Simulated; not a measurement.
Records of electronic-structure calculations.

```cif
data_ag3si
_symmetry_space_group_name_H-M 'Pm-3m'
_symmetry_Int_Tables_number 221
_cell_length_a 4.8694
_cell_length_b 4.8694
_cell_length_c 4.8694
_cell_angle_alpha 90.000
_cell_angle_beta 90.000
_cell_angle_gamma 90.000
_cell_volume 115.46
loop_
_atom_site_label
_atom_site_type_symbol
_atom_site_symmetry_multiplicity
_atom_site_Wyckoff_symbol
_atom_site_fract_x
_atom_site_fract_y
_atom_site_fract_z
_atom_site_occupancy
Ag1 Ag 3 c 0.50000 0.50000 0.00000 1
S1 S 1 b 0.50000 0.50000 0.50000 1
I1 I 1 a 0.00000 0.00000 0.00000 1
_calc_subject 'Ag3SI (Pm-3m): phonons and vibrational spectra'
_calc_method 'DFT PBEsol, scalar-relativistic, plane waves, PAW; PAW set soft_1'
_calc_program 'unnamed code'
_calc_settings_of_one_run 'cutoff 420 eV, 8×8×8 k-mesh, 2×2×2 q-mesh, fixed occupations, PAW set soft 1'
_calc_cost '2 runs, 12 min in all on 4 threads of Arm Neoverse V2, shared host (the runs of this entry)'
_calc_notes 'The program’s warnings: vibrations at or below zero. Spin-orbit coupling is left out, which can matter for the heavy elements here. The PAW files were made for PBE and serve the other functionals too. With the macroscopic field of the longitudinal modes the top of the zone-centre spectrum lies at 312 cm⁻¹, against 306 cm⁻¹ without it. These are harmonic frequencies at zero temperature: anharmonic shifts, linewidths and thermal expansion are left out.'
_calc_space_group_within_0p01_a 'Pm-3m'
_calc_volume_per_atom '23.1 Å³'
_calc_gap_on_the_k_mesh '0.712 eV'
_calc_highest_optical_mode_at_the_zone_centre_no_lo_to_term '306 cm⁻¹'
_calc_top_of_the_zone_centre_spectrum_with_the_field '312 cm⁻¹'
_calc_lowest_optical_zone_centre_mode '-73.1 cm⁻¹'
_calc_mean_high_frequency_dielectric_constant '8.93'
_calc_largest_born_charge_third_of_the_trace '-2.34 e'
_calc_lowest_mode_on_the_q_mesh_acoustic_modes_at_gamma_apart '-73.1 cm⁻¹'
_calc_highest_frequency_on_the_path_or_at_a_solved_wavevector '312 cm⁻¹'
_calc_imaginary_modes_on_the_2x2x2_q_mesh 'yes'
```

[Logs are printed without paths, hosts, clocks, repeated set-up lines and the standing remarks that a program may print on its own settings, such as how far it seeks lower states.]

[Hosts, paths, dates, database ids (printed as entryN), source tags and the programs' standing remarks are cut or masked in the printed files.]
